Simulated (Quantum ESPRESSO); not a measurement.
**Be K-edge XANES of Be (Beryllium, P6_3/mmc)**

What does one-electron theory with a core hole give for the Be K edge of Be (Beryllium, P6_3/mmc)?

Main program and level: Quantum ESPRESSO 7.5; X-ray absorption near-edge structure, plane-wave PAW LDA, one-electron final states by a Lanczos continued fraction.

Most raw output is cut from this account.

## 1. Starting point

The structure is hexagonal, space group P6_3/mmc (No. 194). Conventional cell: a = 2.285 Å, b = 2.285 Å, c = 3.584 Å, α = 90.00°, β = 90.00°, γ = 120.00°. Nearest to Be lie 12 Be at 2.23 to 2.29 Å.

Structure file:

```cif
data_structure
_symmetry_space_group_name_H-M 'P 1'
_symmetry_Int_Tables_number 1
_cell_length_a 2.2853
_cell_length_b 2.2853
_cell_length_c 3.5842
_cell_angle_alpha 90.000
_cell_angle_beta 90.000
_cell_angle_gamma 120.000
_cell_volume 16.21
loop_
_atom_site_label
_atom_site_type_symbol
_atom_site_fract_x
_atom_site_fract_y
_atom_site_fract_z
_atom_site_occupancy
Be1 Be 0.66667 0.33333 0.75000 1
Be2 Be 0.33333 0.66667 0.25000 1
```

## 2. The field without a hole

The ground state comes first: it tells whether the system has a gap, which decides how the excited electron is treated.

scf.in reads:

```
&control
   calculation='scf', prefix='x', pseudo_dir='../pp', outdir='tmp', tprnfor=.true.
/
&system
   ibrav=0, nat=2, ntyp=2, nbnd=6
   ecutwfc=40, ecutrho=220
   occupations='smearing', smearing='mv', degauss=0.015
/
&electrons
   conv_thr=2.0e-08, electron_maxstep=120
   mixing_beta=0.5
/
ATOMIC_SPECIES
Be3 1.0 Be.lda-n-kjpaw.UPF
Be 1.0 Be.lda-n-kjpaw.UPF
CELL_PARAMETERS angstrom
  2.28530000 0.00000000 0.00000000
  -1.14265000 1.97912786 0.00000000
  0.00000000 0.00000000 3.58420000
ATOMIC_POSITIONS crystal
Be3  0.66666667 0.33333333 0.75000000
Be   0.33333333 0.66666667 0.25000000
K_POINTS automatic
13 13 8 0 0 0
```

Be.lda-n-kjpaw.ld1.in reads:

```
&input
   title='Be', zed=4., rel=1, iswitch=3, dft='PZ',
   config='[He] 2s2 2p0'
/
&inputp
   file_pseudopw='Be.lda-n-kjpaw.UPF', author='',
   lpaw=.true.,
   pseudotype=3,
   lloc=-1,
   rcloc=0.9,
   which_augfun='PSQ',
   rmatch_augfun_nc=.true.,
   nlcc=.true.,
   new_core_ps=.true.,
   rcore=1.2,
   tm=.true.,
   lgipaw_reconstruction=.true., use_paw_as_gipaw=.true.
/
4
2S  1  0  2.00  0.00  1.40  1.80  0.0
2S  2  0  0.00  6.50  1.40  1.80  0.0
2P  2  1  0.00  0.00  1.70  1.80  0.0
2P  2  1  0.00  6.30  1.70  1.80  0.0
```

The run is started by

```console
$ OMP_NUM_THREADS=1 mpirun --oversubscribe --bind-to none -np 4 pw.x -nk 4 -in scf.in > scf.out
```

Run time: 2.6 s. Hardware: 4 MPI ranks of Intel Xeon Platinum 8488C (Sapphire Rapids), shared host; peak memory 0.05 GiB.

Absorbing atoms carry a label of their own (element plus a letter or digit), as the spectrum program needs them as separate species.

The mesh shows no gap, so the system is treated as a metal and the core electron is put at the Fermi level (neutral cell).

## 3. Spectrum without a core hole, Be atom 1

Without a hole the spectrum is the empty density of states of the right symmetry on the absorber, weighted by matrix elements. It needs only the small cell and serves as the baseline.

The absorber has 6 Be at 2.23 Å and 6 Be at 2.29 Å (anticuboctahedral, as in hcp, site symmetry -6m2).

xspectra.in reads:

```
&input_xspectra
   calculation='xanes_dipole', edge='K'
   prefix='x', outdir='tmp', xiabs=1, xe0=7.4603
   xonly_plot=.false., x_save_file='xanes.sav'
   xniter=3000, xcheck_conv=20, xerror=0.005
   xcoordcrys=.false., xepsilon(1)=1, xepsilon(2)=0, xepsilon(3)=0
/
&plot
   xnepoint=413, xemin=-10, xemax=45, terminator=.true., cut_occ_states=.true.
   xgamma=0.4
/
&pseudos
   filecore='../Be.wfc'
/
&cut_occ
   cut_desmooth=0.1, cut_stepl=0.05, cut_stepu=0.05, cut_ierror=1e-5
/
15 15 8 0 0 0
```

The run is started by

```console
$ OMP_NUM_THREADS=1 mpirun --oversubscribe --bind-to none -np 4 xspectra.x -nk 4 -in xspectra.in > xspectra.out
```

Elapsed: 28 s, on 4 MPI ranks; peak memory 0.15 GiB.

The Be K spectrum, Be atom 1, no core hole (energy from the energy zero of the input (xe0, at the border of filled and empty states); intensity scaled to a mean of 1 over the first 20 eV; the points at xe0, where the cut of filled states can leave a spike, are interpolated; polarised curves are means over the symmetry-equivalent atoms):

| E (eV) | isotropic | ε ⊥ c | ε ∥ c |
| --- | --- | --- | --- |
| -2.0 | 0.03 | 0.03 | 0.03 |
| -1.5 | 0.04 | 0.04 | 0.03 |
| -1.0 | 0.05 | 0.05 | 0.04 |
| -0.5 | 0.07 | 0.07 | 0.06 |
| 0.0 | 0.13 | 0.14 | 0.13 |
| 0.5 | 0.22 | 0.23 | 0.19 |
| 1.0 | 0.28 | 0.30 | 0.23 |
| 1.5 | 0.38 | 0.38 | 0.38 |
| 2.0 | 0.52 | 0.45 | 0.65 |
| 2.5 | 0.59 | 0.53 | 0.70 |
| 3.0 | 0.54 | 0.50 | 0.60 |
| 3.5 | 0.50 | 0.48 | 0.56 |
| 4.0 | 0.47 | 0.46 | 0.48 |
| 4.5 | 0.49 | 0.50 | 0.49 |
| 5.0 | 0.62 | 0.60 | 0.64 |
| 5.5 | 0.59 | 0.61 | 0.55 |
| 6.0 | 0.61 | 0.62 | 0.58 |
| 6.5 | 0.70 | 0.73 | 0.63 |
| 7.0 | 0.84 | 0.92 | 0.68 |
| 7.5 | 0.80 | 0.82 | 0.77 |
| 8.0 | 0.85 | 0.86 | 0.82 |
| 8.5 | 0.84 | 0.90 | 0.73 |
| 9.0 | 0.90 | 0.95 | 0.81 |
| 9.5 | 0.95 | 1.04 | 0.77 |
| 10.0 | 1.02 | 1.13 | 0.78 |
| 10.5 | 1.03 | 1.08 | 0.94 |
| 11.0 | 1.11 | 1.19 | 0.94 |
| 11.5 | 1.01 | 1.15 | 0.75 |
| 12.0 | 1.00 | 1.11 | 0.79 |
| 12.5 | 0.97 | 1.06 | 0.79 |
| 13.0 | 1.10 | 1.17 | 0.96 |
| 13.5 | 1.53 | 1.59 | 1.41 |
| 14.0 | 1.69 | 1.65 | 1.78 |
| 14.5 | 2.04 | 1.94 | 2.25 |
| 15.0 | 2.35 | 2.08 | 2.88 |
| 15.5 | 2.60 | 2.19 | 3.41 |
| 16.0 | 2.38 | 2.16 | 2.81 |
| 16.5 | 1.83 | 1.82 | 1.85 |
| 17.0 | 1.74 | 1.71 | 1.79 |
| 17.5 | 1.35 | 1.42 | 1.22 |
| 18.0 | 1.21 | 1.34 | 0.95 |
| 18.5 | 0.93 | 0.97 | 0.83 |
| 19.0 | 0.65 | 0.57 | 0.83 |
| 19.5 | 0.51 | 0.41 | 0.72 |
| 20.0 | 0.47 | 0.41 | 0.59 |
| 20.5 | 0.46 | 0.39 | 0.60 |
| 21.0 | 0.49 | 0.40 | 0.67 |
| 21.5 | 0.57 | 0.49 | 0.71 |
| 22.0 | 0.74 | 0.72 | 0.79 |
| 22.5 | 0.84 | 0.81 | 0.90 |
| 23.0 | 0.84 | 0.85 | 0.80 |
| 23.5 | 0.75 | 0.79 | 0.68 |
| 24.0 | 0.66 | 0.68 | 0.60 |
| 24.5 | 0.66 | 0.76 | 0.45 |
| 25.0 | 0.65 | 0.78 | 0.39 |
| 25.5 | 0.50 | 0.56 | 0.38 |
| 26.0 | 0.44 | 0.50 | 0.33 |
| 26.5 | 0.48 | 0.55 | 0.33 |
| 27.0 | 0.51 | 0.59 | 0.35 |
| 27.5 | 0.61 | 0.70 | 0.43 |
| 28.0 | 0.74 | 0.81 | 0.59 |
| 28.5 | 0.74 | 0.74 | 0.74 |
| 29.0 | 0.76 | 0.74 | 0.81 |
| 29.5 | 0.64 | 0.58 | 0.77 |
| 30.0 | 0.64 | 0.56 | 0.79 |
| 30.5 | 0.71 | 0.66 | 0.81 |
| 31.0 | 0.74 | 0.72 | 0.79 |
| 31.5 | 0.69 | 0.68 | 0.70 |
| 32.0 | 0.68 | 0.70 | 0.65 |

Main maxima below 24 eV (height): 2.5 eV (0.59), 7.0 eV (0.85), 11.0 eV (1.11), 15.6 eV (2.66) and 22.7 eV (0.86). A K edge sees empty p states on the absorber.

## 4. Another broadening

The final state's lifetime shortens with energy, so measured features broaden above the edge; the saved Lanczos coefficients are redrawn with a width that grows.

xspectra_plot.in reads:

```
&input_xspectra
   calculation='xanes_dipole', edge='K'
   prefix='x', outdir='tmp', xiabs=1, xe0=7.4603
   xonly_plot=.true., x_save_file='xanes.sav'
   xniter=3000, xcheck_conv=20, xerror=0.005
   xcoordcrys=.false., xepsilon(1)=1, xepsilon(2)=0, xepsilon(3)=0
/
&plot
   xnepoint=413, xemin=-10, xemax=45, terminator=.true., cut_occ_states=.true.
   gamma_mode='variable', gamma_energy(1)=4, gamma_energy(2)=25, gamma_value(1)=0.3, gamma_value(2)=2.5
/
&pseudos
   filecore='../Be.wfc'
/
&cut_occ
   cut_desmooth=0.1, cut_stepl=0.05, cut_stepu=0.05, cut_ierror=1e-5
/
15 15 8 0 0 0
```

The run is started by

```console
$ OMP_NUM_THREADS=1 xspectra.x -in xspectra_plot.in > xspectra_plot.out
```

Elapsed: 24 s, on 1 MPI rank; peak memory 0.17 GiB.

With a Lorentzian half width 0.3 eV up to 4 eV, rising linearly to 2.5 eV at 25 eV, the maxima are 2.5 eV (0.67) and 15.4 eV (1.87).

## 5. Supercell without a hole, the energy reference

The photon energy needs a difference of total energies, so the cell and mesh of the coming hole run are first run without a hole.

scf.in reads:

```
&control
   calculation='scf', prefix='x', pseudo_dir='../pp', outdir='tmp', tprnfor=.true.
/
&system
   ibrav=0, nat=16, ntyp=1, nbnd=20
   ecutwfc=40, ecutrho=220
   occupations='smearing', smearing='mv', degauss=0.015
/
&electrons
   conv_thr=1.6e-07, electron_maxstep=120
   mixing_beta=0.5
/
ATOMIC_SPECIES
Be 1.0 Be.lda-n-kjpaw.UPF
CELL_PARAMETERS angstrom
  0.00000000 -3.95825571 -3.58420000
  0.00000000 3.95825571 -3.58420000
  4.57060000 0.00000000 3.58420000
ATOMIC_POSITIONS crystal
Be   0.66666667 0.83333333 0.25000000
Be   0.16666667 0.33333333 0.25000000
Be   0.91666667 0.08333333 0.75000000
Be   0.54166667 0.20833333 0.50000000
Be   0.29166667 0.95833333 0.00000000
Be   0.41666667 0.58333333 0.75000000
Be   0.04166667 0.70833333 0.50000000
Be   0.79166667 0.45833333 0.00000000
Be   0.70833333 0.04166667 0.00000000
Be   0.20833333 0.54166667 0.00000000
Be   0.95833333 0.29166667 0.50000000
Be   0.58333333 0.41666667 0.25000000
Be   0.33333333 0.16666667 0.75000000
Be   0.45833333 0.79166667 0.50000000
Be   0.08333333 0.91666667 0.25000000
Be   0.83333333 0.66666667 0.75000000
K_POINTS automatic
6 6 6 0 0 0
```

The run is started by

```console
$ OMP_NUM_THREADS=1 mpirun --oversubscribe --bind-to none -np 4 pw.x -nk 4 -in scf.in > scf.out
```

Run time: 32 s. Hardware: 4 MPI ranks; peak memory 0.11 GiB; 2.1 min of CPU time.

Reference energy: -6358.517 eV with the cores included.

## 6. The atom with a core hole

The final state has one core electron fewer, so a PAW data set is made for an atom with that hole.

Be.lda-n-kjpaw-1sch.ld1.in reads:

```
&input
   title='Be', zed=4., rel=1, iswitch=3, dft='PZ',
   config='1s1 2s2 2p1'
/
&inputp
   file_pseudopw='Be.lda-n-kjpaw-1sch.UPF', author='',
   lpaw=.true.,
   pseudotype=3,
   lloc=-1,
   rcloc=0.9,
   which_augfun='PSQ',
   rmatch_augfun_nc=.true.,
   nlcc=.true.,
   new_core_ps=.true.,
   rcore=1.2,
   tm=.true.,
   zval=3,
   lgipaw_reconstruction=.true., use_paw_as_gipaw=.true.
/
4
2S  1  0  2.00  0.00  1.40  1.80  0.0
2S  2  0  0.00  6.50  1.40  1.80  0.0
2P  2  1  1.00  0.00  1.70  1.80  0.0
2P  2  1  0.00  6.30  1.70  1.80  0.0
```

The run is started by

```console
$ ld1.x < Be.lda-n-kjpaw-1sch.ld1.in > Be.lda-n-kjpaw-1sch.ld1.out
```

Wall time 0.78 s (1 MPI rank); peak memory 0.12 GiB.

Removing the core electron and adding it to the valence shell costs the free atom 117.7 eV.

## 7. Supercell with XCH, Be atom 1

The holes are 5.3 Å apart. The excited electron is kept in the cell, where it fills the lowest empty states and screens the hole.

Changes to scf.in since step 5:

```diff
@@ -4,3 +4,3 @@
 &system
-   ibrav=0, nat=16, ntyp=1, nbnd=20
+   ibrav=0, nat=16, ntyp=2, nbnd=21
    ecutwfc=40, ecutrho=220
@@ -13,2 +13,3 @@
 ATOMIC_SPECIES
+Be0 1.0 Be.lda-n-kjpaw-1sch.UPF
 Be 1.0 Be.lda-n-kjpaw.UPF
@@ -19,3 +20,3 @@
 ATOMIC_POSITIONS crystal
-Be   0.66666667 0.83333333 0.25000000
+Be0  0.66666667 0.83333333 0.25000000
 Be   0.16666667 0.33333333 0.25000000
```

The run is started by

```console
$ OMP_NUM_THREADS=1 mpirun --oversubscribe --bind-to none -np 4 pw.x -nk 4 -in scf.in > scf.out
```

Wall time 25 s (4 MPI ranks); peak memory 0.11 GiB; 99 s of CPU time.

Energy with the hole: -6243.922 eV, cores included.

## 8. Spectrum with XCH, Be atom 1

The Lanczos recursion gives the spectrum without computing empty bands; each polarisation needs a run of its own on the full k mesh. xe0 is set between filled and empty states, and states below it are cut, here at the Fermi level, which holds the excited electron. The file of filecore holds the core orbital, taken from the hole-free data set.

Changes to xspectra.in since step 3:

```diff
@@ -2,3 +2,3 @@
    calculation='xanes_dipole', edge='K'
-   prefix='x', outdir='tmp', xiabs=1, xe0=7.4603
+   prefix='x', outdir='tmp', xiabs=1, xe0=8.3853
    xonly_plot=.false., x_save_file='xanes.sav'
@@ -17,2 +17,2 @@
 /
-15 15 8 0 0 0
+7 7 7 0 0 0
```

xspectra_1.in, as its differences from xspectra.in of step 8:

```diff
@@ -5,3 +5,3 @@
    xniter=3000, xcheck_conv=20, xerror=0.005
-   xcoordcrys=.false., xepsilon(1)=1, xepsilon(2)=0, xepsilon(3)=0
+   xcoordcrys=.false., xepsilon(1)=0, xepsilon(2)=1, xepsilon(3)=0
 /
```

xspectra_2.in, as its differences from xspectra_1.in of step 8:

```diff
@@ -5,3 +5,3 @@
    xniter=3000, xcheck_conv=20, xerror=0.005
-   xcoordcrys=.false., xepsilon(1)=0, xepsilon(2)=1, xepsilon(3)=0
+   xcoordcrys=.false., xepsilon(1)=0, xepsilon(2)=0, xepsilon(3)=1
 /
```

The run is started by

```console
$ OMP_NUM_THREADS=1 mpirun --oversubscribe --bind-to none -np 4 xspectra.x -nk 4 -in xspectra.in > xspectra.out
```

The job ended after 6.1 min (4 MPI ranks; peak memory 0.1 GiB; 24 min of CPU time).

The Be K spectrum, Be atom 1, excited-electron core hole (neutral cell) (energy from the energy zero of the input (xe0, at the border of filled and empty states); intensity scaled to a mean of 1 over the first 20 eV; the points at xe0, where the cut of filled states can leave a spike, are interpolated; polarised curves are means over the symmetry-equivalent atoms):

| E (eV) | isotropic | ε ⊥ c | ε ∥ c |
| --- | --- | --- | --- |
| -2.0 | 0.06 | 0.06 | 0.06 |
| -1.5 | 0.08 | 0.07 | 0.08 |
| -1.0 | 0.11 | 0.11 | 0.12 |
| -0.5 | 0.19 | 0.18 | 0.22 |
| 0.0 | 0.48 | 0.45 | 0.55 |
| 0.5 | 0.83 | 0.76 | 0.97 |
| 1.0 | 0.97 | 0.86 | 1.19 |
| 1.5 | 0.87 | 0.80 | 1.00 |
| 2.0 | 0.92 | 0.89 | 0.97 |
| 2.5 | 0.88 | 0.90 | 0.85 |
| 3.0 | 0.98 | 1.00 | 0.93 |
| 3.5 | 1.00 | 1.03 | 0.94 |
| 4.0 | 1.03 | 1.09 | 0.92 |
| 4.5 | 1.25 | 1.29 | 1.16 |
| 5.0 | 1.33 | 1.44 | 1.10 |
| 5.5 | 1.28 | 1.46 | 0.92 |
| 6.0 | 1.25 | 1.38 | 1.01 |
| 6.5 | 1.19 | 1.25 | 1.08 |
| 7.0 | 1.24 | 1.31 | 1.09 |
| 7.5 | 1.32 | 1.38 | 1.22 |
| 8.0 | 1.33 | 1.37 | 1.25 |
| 8.5 | 1.34 | 1.39 | 1.23 |
| 9.0 | 1.32 | 1.35 | 1.26 |
| 9.5 | 1.32 | 1.34 | 1.28 |
| 10.0 | 1.23 | 1.25 | 1.21 |
| 10.5 | 1.22 | 1.21 | 1.24 |
| 11.0 | 1.26 | 1.17 | 1.43 |
| 11.5 | 1.38 | 1.20 | 1.75 |
| 12.0 | 1.71 | 1.48 | 2.17 |
| 12.5 | 1.87 | 1.67 | 2.28 |
| 13.0 | 1.64 | 1.53 | 1.86 |
| 13.5 | 1.39 | 1.32 | 1.53 |
| 14.0 | 1.14 | 1.07 | 1.29 |
| 14.5 | 0.90 | 0.88 | 0.92 |
| 15.0 | 0.71 | 0.71 | 0.69 |
| 15.5 | 0.57 | 0.61 | 0.50 |
| 16.0 | 0.50 | 0.55 | 0.39 |
| 16.5 | 0.48 | 0.53 | 0.39 |
| 17.0 | 0.49 | 0.54 | 0.39 |
| 17.5 | 0.39 | 0.40 | 0.37 |
| 18.0 | 0.28 | 0.24 | 0.38 |
| 18.5 | 0.25 | 0.20 | 0.34 |
| 19.0 | 0.25 | 0.22 | 0.33 |
| 19.5 | 0.27 | 0.24 | 0.32 |
| 20.0 | 0.34 | 0.31 | 0.40 |
| 20.5 | 0.40 | 0.38 | 0.45 |
| 21.0 | 0.50 | 0.49 | 0.52 |
| 21.5 | 0.59 | 0.62 | 0.53 |
| 22.0 | 0.55 | 0.60 | 0.45 |
| 22.5 | 0.48 | 0.53 | 0.38 |
| 23.0 | 0.44 | 0.49 | 0.33 |
| 23.5 | 0.37 | 0.41 | 0.28 |
| 24.0 | 0.35 | 0.40 | 0.25 |
| 24.5 | 0.36 | 0.43 | 0.23 |
| 25.0 | 0.37 | 0.44 | 0.23 |
| 25.5 | 0.43 | 0.51 | 0.26 |
| 26.0 | 0.46 | 0.53 | 0.33 |
| 26.5 | 0.48 | 0.52 | 0.42 |
| 27.0 | 0.56 | 0.55 | 0.57 |
| 27.5 | 0.60 | 0.56 | 0.69 |
| 28.0 | 0.56 | 0.50 | 0.68 |
| 28.5 | 0.55 | 0.51 | 0.65 |
| 29.0 | 0.57 | 0.53 | 0.65 |
| 29.5 | 0.55 | 0.52 | 0.63 |
| 30.0 | 0.53 | 0.51 | 0.57 |
| 30.5 | 0.55 | 0.55 | 0.55 |
| 31.0 | 0.58 | 0.60 | 0.54 |
| 31.5 | 0.52 | 0.55 | 0.46 |
| 32.0 | 0.47 | 0.48 | 0.44 |

Main maxima below 24 eV (height): 0.9 eV (0.97), 2.1 eV (0.92), 4.8 eV (1.33), 7.8 eV (1.35), 8.6 eV (1.34) and 12.3 eV (1.90). 

The total-energy difference is 114.59 eV. One term is added: -4.44 eV, since the hole is spin-paired here and a spin-polarised one costs that much less in the free atom (computed apart). The photon energy is then 110.16 eV. The tabulated edge of the element is 111.5 eV. The functional leaves an error in such absolute values: in the free atom LDA prices this hole 1.6 eV below PBE (computed apart), and PBE is itself good to a few eV.

## 9. Another broadening

Changes to xspectra_plot.in since step 4:

```diff
@@ -2,3 +2,3 @@
    calculation='xanes_dipole', edge='K'
-   prefix='x', outdir='tmp', xiabs=1, xe0=7.4603
+   prefix='x', outdir='tmp', xiabs=1, xe0=8.3853
    xonly_plot=.true., x_save_file='xanes.sav'
@@ -17,2 +17,2 @@
 /
-15 15 8 0 0 0
+7 7 7 0 0 0
```

The run is started by

```console
$ OMP_NUM_THREADS=1 xspectra.x -in xspectra_plot.in > xspectra_plot.out
```

Elapsed: 13 s, on 1 MPI rank; peak memory 0.05 GiB.

With a Lorentzian half width 0.3 eV up to 4 eV, rising linearly to 2.5 eV at 25 eV, the maxima are 0.9 eV (1.04), 2.1 eV (0.95), 3.2 eV (1.05), 4.8 eV (1.35), 7.9 eV (1.29) and 12.3 eV (1.42).

## 10. Another broadening

The saved Lanczos coefficients are redrawn with another constant width, to see how the features depend on it.

Changes to xspectra_plot.in since step 9:

```diff
@@ -9,3 +9,3 @@
    xnepoint=413, xemin=-10, xemax=45, terminator=.true., cut_occ_states=.true.
-   gamma_mode='variable', gamma_energy(1)=4, gamma_energy(2)=25, gamma_value(1)=0.3, gamma_value(2)=2.5
+   xgamma=0.15
 /
```

Wall time 13 s (1 MPI rank); peak memory 0.05 GiB.

With a Lorentzian half width 0.15 eV, the maxima are 1.1 eV (1.19), 4.8 eV (1.50), 5.5 eV (1.33), 7.8 eV (1.45), 8.6 eV (1.43), 9.5 eV (1.41) and 12.3 eV (2.38).

## 11. Spectrum with XCH, other settings, Be atom 1

This attempt departs from the first core-hole run: cut_occ_states from yes to no.

Changes to xspectra.in since step 8:

```diff
@@ -8,3 +8,3 @@
 &plot
-   xnepoint=413, xemin=-10, xemax=45, terminator=.true., cut_occ_states=.true.
+   xnepoint=413, xemin=-10, xemax=45, terminator=.true., cut_occ_states=.false.
    xgamma=0.4
@@ -17,2 +17,2 @@
 /
-7 7 7 0 0 0
+5 5 5 0 0 0
```

The run is started by

```console
$ OMP_NUM_THREADS=1 mpirun --oversubscribe --bind-to none -np 4 xspectra.x -nk 4 -in xspectra.in > xspectra.out
```

Wall time 2.1 min (4 MPI ranks); peak memory 0.08 GiB; 8.5 min of CPU time.

The run finished. A setting was moved off its sound value on purpose, so it serves as a test and not as the result.

The fault put into the input: transitions to filled states aren't cut.

This run also has another mesh (5×5×5 against 7×7×7), so the 8 % r.m.s. difference can't be laid on the changed setting alone. The highest intensity below 16 eV goes from 12.3 eV (1.90) to 12.4 eV (1.94).

| E (eV) | first run | this run |
| --- | --- | --- |
| -2.0 | 0.06 | 0.55 |
| -0.5 | 0.19 | 0.50 |
| 1.0 | 0.97 | 1.02 |
| 2.5 | 0.88 | 0.95 |
| 4.0 | 1.03 | 1.00 |
| 5.5 | 1.28 | 1.25 |
| 7.0 | 1.24 | 1.28 |
| 8.5 | 1.34 | 1.34 |
| 10.0 | 1.23 | 1.30 |
| 11.5 | 1.38 | 1.37 |
| 13.0 | 1.64 | 1.56 |
| 14.5 | 0.90 | 0.88 |
| 16.0 | 0.50 | 0.48 |
| 17.5 | 0.39 | 0.39 |
| 19.0 | 0.25 | 0.23 |
| 20.5 | 0.40 | 0.40 |
| 22.0 | 0.55 | 0.55 |
| 23.5 | 0.37 | 0.37 |
| 25.0 | 0.37 | 0.37 |
| 26.5 | 0.48 | 0.48 |
| 28.0 | 0.56 | 0.56 |
| 29.5 | 0.55 | 0.52 |
| 31.0 | 0.58 | 0.58 |

## 12. Supercell with FCH, Be atom 1

The holes are 5.3 Å apart. The excited electron is left out and a uniform background balances the charge.

Changed against the first core-hole run: core hole to FCH.

Changes to scf.in since step 7:

```diff
@@ -4,5 +4,6 @@
 &system
-   ibrav=0, nat=16, ntyp=2, nbnd=21
+   ibrav=0, nat=16, ntyp=2, nbnd=20
    ecutwfc=40, ecutrho=220
    occupations='smearing', smearing='mv', degauss=0.015
+   tot_charge=1
 /
```

The run is started by

```console
$ OMP_NUM_THREADS=1 mpirun --oversubscribe --bind-to none -np 4 pw.x -nk 4 -in scf.in > scf.out
```

The job ended after 29 s (4 MPI ranks; peak memory 0.1 GiB).

Energy with the hole: -6251.965 eV, cores included.

## 13. Spectrum with FCH, Be atom 1

Changed against the first core-hole run: core hole to FCH.

xspectra.in reads:

```
&input_xspectra
   calculation='xanes_dipole', edge='K'
   prefix='x', outdir='tmp', xiabs=1, xe0=7.6369
   xonly_plot=.false., x_save_file='xanes.sav'
   xniter=3000, xcheck_conv=20, xerror=0.005
   xcoordcrys=.false., xepsilon(1)=1, xepsilon(2)=0, xepsilon(3)=0
/
&plot
   xnepoint=413, xemin=-10, xemax=45, terminator=.true., cut_occ_states=.true.
   xgamma=0.4
/
&pseudos
   filecore='../Be.wfc'
/
&cut_occ
   cut_desmooth=0.1, cut_stepl=0.05, cut_stepu=0.05, cut_ierror=1e-5
/
7 7 7 0 0 0
```

The run is started by

```console
$ OMP_NUM_THREADS=1 mpirun --oversubscribe --bind-to none -np 4 xspectra.x -nk 4 -in xspectra.in > xspectra.out
```

Elapsed: 6 min, on 4 MPI ranks; peak memory 0.1 GiB.

| E (eV) | first run | this run |
| --- | --- | --- |
| -2.0 | 0.06 | 0.05 |
| -1.0 | 0.11 | 0.08 |
| 0.0 | 0.48 | 0.28 |
| 1.0 | 0.97 | 0.70 |
| 2.0 | 0.92 | 0.97 |
| 3.0 | 0.98 | 0.93 |
| 4.0 | 1.03 | 1.02 |
| 5.0 | 1.33 | 1.09 |
| 6.0 | 1.25 | 1.29 |
| 7.0 | 1.24 | 1.22 |
| 8.0 | 1.33 | 1.26 |
| 9.0 | 1.32 | 1.31 |
| 10.0 | 1.23 | 1.31 |
| 11.0 | 1.26 | 1.21 |
| 12.0 | 1.71 | 1.28 |
| 13.0 | 1.64 | 1.81 |
| 14.0 | 1.14 | 1.52 |
| 15.0 | 0.71 | 1.02 |
| 16.0 | 0.50 | 0.64 |
| 17.0 | 0.49 | 0.47 |
| 18.0 | 0.28 | 0.46 |
| 19.0 | 0.25 | 0.26 |
| 20.0 | 0.34 | 0.25 |
| 21.0 | 0.50 | 0.36 |
| 22.0 | 0.55 | 0.53 |
| 23.0 | 0.44 | 0.52 |
| 24.0 | 0.35 | 0.40 |
| 25.0 | 0.37 | 0.35 |
| 26.0 | 0.46 | 0.38 |
| 27.0 | 0.56 | 0.46 |
| 28.0 | 0.56 | 0.57 |
| 29.0 | 0.57 | 0.55 |
| 30.0 | 0.53 | 0.56 |
| 31.0 | 0.58 | 0.53 |
| 32.0 | 0.47 | 0.56 |

The scaled spectrum changes by 18 % r.m.s. A shift of +0.8 eV leaves 4 %. The highest intensity below 16 eV goes from 12.3 eV (1.90) to 13.2 eV (1.87).

The photon energy of the zero moves by -0.41 eV.

[end of part 1 of 2]

[Logs are printed without paths, hosts, clocks, repeated set-up lines and the standing remarks that a program may print on its own settings, such as how far it seeks lower states.]

[Hosts, paths, dates, database ids (printed as entryN), source tags and the programs' standing remarks are cut or masked in the printed files.]

[Lists of maxima count a maximum above −3 eV only where it reaches 4 % of the highest in the window and stands out from its surroundings by 2 % of it (1.5 % where it reaches 55 %); shoulders and weaker maxima are passed over, and of the rest the first, up to two pre-edge ones and the few strongest are named.]
